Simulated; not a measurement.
# InBiSe2S (model structure) sheet: optical absorption, part 3 of 3

A sheet has no bulk dielectric constant, so the results for InBiSe2S (model structure) are given per area. The structure is a model built here, which may or may not match a known phase.

DFT, PBE, plane-wave PAW, default files, scalar-relativistic, independent-particle optical response without local fields.

So far. Step 3 (Ground state and bands): There is a gap, 1.11 eV on the path, so no carriers' term is needed.

### Step 5. Static response with local fields

Perturbation theory gives the static response with local fields and the functional's kernel, and it needs no empty bands.

This step: DFT, PBE, plane-wave PAW, default files, scalar-relativistic, static field response by perturbation theory with local fields.

input.yaml

```yaml
crystal:
  lattice:
    - [4.0367982078, -5.8e-09, 0.0]
    - [2.0183991089, 3.495969795, 0.0]
    - [0.0, 0.0, 36.9338783474]
  atoms:
    - { symbol: Bi, position: [0.3333333333, 0.3333333333, 0.2600648435] }
    - { symbol: In, position: [0.6666666667, 0.6666666667, 0.3644752193] }
    - { symbol: Se, position: [0.0, 0.0, 0.3147544965] }
    - { symbol: Se, position: [0.6666666667, 0.6666666667, 0.2158815799] }
    - { symbol: S, position: [0.3333333333, 0.3333333333, 0.3955222609] }
  periodic: [true, true, false]
kpoints:
  mp_grid: { grid: [8, 8, 1] }
scf:
  occupations: { method: fixed }
hamiltonian:
  xc: pbe
  pseudopotentials: { kind: paw }
dielectric: {}
```

On the command line:

```console
$ dft run input.yaml --threads 4 --pin off --max-ram 8192MiB --backend cpu --events-out ev --progress --plain --runs-dir out
```

Numbers of over 12 decimals in the logs are rounded to 6 here.

What it wrote:

```text
[...]
Crystal: 5 atoms, lattice volume = 521.230 Å³
Basis set: ecut = 420 eV, 10215 PW (Γ), exchange–correlation on 54×54×500 points (8 copies of the dense FFT grid, shifted against one another)
Bands: 40, of which v1, the nominal top of the filled ones, is band 33 counted from 1 (32 counted from 0)
Symmetry: 6 space group operations
k-points: 21 of 64 (irreducible under 2 space group operations, time reversal used)
[...]
SCF iter   1: F=—  HF=-29836.781894 eV  |F-HF|=—  |Δ(HF+E_count)|=         —  Δρ=9.23e-4  dr2=2.05e-2  ethr=1.77e-3  ⟨swp⟩=7.4  Hψ=3437  notcnv=0  defer=104
[...]
SCF iter  11: F=-29836.780949 eV  HF=-29836.780949 eV  |F-HF|=4.44e-10  |Δ(HF+E_count)|=   5.30e-9  Δρ=1.33e-7  dr2=9.05e-11  ethr=1.00e-12  ⟨swp⟩=23.7  Hψ=6639  notcnv=0
SCF 1 converged in 11 iterations: F = -29836.780949 eV  dr2 = 9.05e-11
[...]
DFPT response loops at Γ: preconditioner auto → none (the input reference at scf.mixing.eps_inf says where Resta's filter doesn't serve); β = 0.50; Broyden in place of MSR1
── the response to a field inside a basis, on 10×10×1 k-points: an SCF that follows is theirs, and a resumed run solves both again ──
Bands: 34, of which v1, the nominal top of the filled ones, is band 33 counted from 1 (32 counted from 0)
k-points: 30 of 100 (irreducible under 2 space group operations, time reversal used)
[...]
Eigensolver: Dense (30 Hₖ)
SCF iter   1: F=—  HF=-29836.724957 eV  |F-HF|=—  |Δ(HF+E_count)|=         —  Δρ=1.07e-4  dr2=2.94e-5  ethr=1.00e-1
[...]
SCF iter   6: F=-29836.724981 eV  HF=-29836.724981 eV  |F-HF|=2.32e-8  |Δ(HF+E_count)|=   6.48e-8  Δρ=2.16e-6  dr2=2.07e-8  ethr=1.64e-10
SCF 1 converged in 6 iterations: F = -29836.724981 eV  dr2 = 2.07e-8
[...]
SCF converged after 11 iterations
Free energy (F): -29836.780949 eV
[...]
Internal energy: -29836.780949 eV  (E = F + TS)
E sigma→0 (E₀):  -29836.780949 eV
Fermi energy:    -6.057166 eV
[...]
--- Band table (eV; the first three rows and the last of 21) ---
  k-point 0: bands = [... 29 lower, -7.0362, -6.5545, -6.5545, -6.4014, -4.9084, -3.7997, -3.3610, -3.3610, ... 3 higher]
  k-point 1: bands = [... 29 lower, -7.1875, -6.8236, -6.5089, -6.0572, -4.4203, -3.6825, -3.1461, -2.9824, ... 3 higher]
  k-point 2: bands = [... 29 lower, -7.5584, -6.8519, -6.5629, -6.5611, -4.3316, -3.3986, -2.8272, -2.4511, ... 3 higher]
  k-point 20: bands = [... 29 lower, -8.3445, -7.5467, -6.8487, -6.3108, -4.3586, -3.0573, -2.5382, -2.1027, ... 3 higher]
  ° read free of the cell's end (the report's vacuum.weakly_bound_levels)
--- Dielectric response (ions clamped): 3 representative field directions + reference, inside a basis on a mesh of 100 k-points (Σ response iterations 24) ---
  ε∞ (high-frequency dielectric tensor):
        4.298298    -0.000000     0.000000
        0.000000     4.298298     0.000000
        0.000000     0.000000     1.226842
  α∞ (the layer's polarisability for a field applied outside it; Å, Gaussian; ε∞ is over the cell's 36.934 Å):
        9.694042    -0.000000     0.000000
        0.000000     9.694042     0.000000
        0.000000     0.000000     0.666712
  Born effective charges Z* (e; rows j = field, columns β = displacement):
    site 0:
         5.50080    0.00000    0.00000
         0.00000    5.50080    0.00000
         0.00000    0.00000    0.21704
    site 1:
         4.60124    0.00000    0.00000
         0.00000    4.60124    0.00000
         0.00000    0.00000    0.33883
    site 2:
        -4.10349   -0.00000   -0.00000
        -0.00000   -4.10349   -0.00000
        -0.00000   -0.00000   -0.26997
    site 3:
        -3.56004   -0.00000   -0.00000
        -0.00000   -3.56004   -0.00000
        -0.00000   -0.00000   -0.10129
    site 4:
        -2.43851   -0.00000   -0.00000
        -0.00000   -2.43851   -0.00000
        -0.00000   -0.00000   -0.18460
  Z* charge neutrality: 1.679e-2 e pre-enforcement
  solved inside a basis spanned on kpoints, on 10×10×1 k-points, its susceptibility summed on 12×12×1: ε∞ is read to err by 2.1e-2, Z* by 3.2e-2 e (field_mesh: kpoints solves on kpoints); Z* is corrected for what the basis lacks
```

Elapsed: 2 min, on 4 threads of Arm Neoverse V2, shared host; peak memory 2.8 GiB; 7.8 min of CPU time.

Read-outs, printed or worked out from the files:

```
static polarisability along x : 9.694 Å
```

Polarisability per area with local fields (Å):

```
9.69 0.00 0.00
0.00 9.69 0.00
0.00 0.00 0.67
```

Diagonal elements. Born, by row:

```
atom  Z*xx (e)  Z*yy (e)  Z*zz (e)
 Bi1     5.501     5.501     0.217
 In2     4.601     4.601     0.339
 Se3    -4.103    -4.103     -0.27
 Se4     -3.56     -3.56    -0.101
  S5    -2.439    -2.439    -0.185
```

The principal values of the polarisability per area with local fields are 0.67, 9.69 and 9.69 Å.

### Step 6. Outcome

```
gap on the path                                                   : 1.11 eV
least direct gap on the path                                      : 1.49 eV
static polarisability along x                                     : 10.3 Å
onset (0.5 % absorbance, or the direct gap if higher)             : 1.56 eV
strongest absorbance peak                                         : 3.30 eV
peak absorbance                                                   : 30.9 %
static polarisability along x (static response with local fields) : 9.69 Å
```

In words: At this level (PBE, independent particles) the InBiSe2S sheet has a static in-plane polarisability of 10.35 Å (9.69 Å with local fields) and absorbs 20.6 % of green light at normal incidence. The gap is indirect (1.11 eV), so absorption without phonons can begin only at the direct gap of 1.49 eV. In the base run the highest peak of the absorbance is 30.9 % of normally incident light, at 3.30 eV (E ∥ x, up to 12 eV). With local fields and the functional's kernel the static response is 9.69 against 10.3 for independent particles (-6 %). In the base spectrum excitons and phonon-assisted transitions are missing, and so are local fields; PBE gaps are as a rule too small, which pulls the onset down and the polarisability up, while the missing spin-orbit coupling works the other way with such heavy atoms. In the base run ε includes the program's bounded estimate of what the bands above those summed add. Spin-orbit coupling is left out although heavy atoms are present. In the base run the cell is 36.9 Å high, and the in-plane polarisability is (ε − 1) times that height over 4π; a run in another cell uses its own height.

[Logs are printed without paths, hosts, clocks, repeated set-up lines and the standing remarks that a program may print on its own settings, such as how far it seeks lower states.]

[Hosts, paths, dates, database ids (printed as entryN), source tags and the programs' standing remarks are cut or masked in the printed files.]
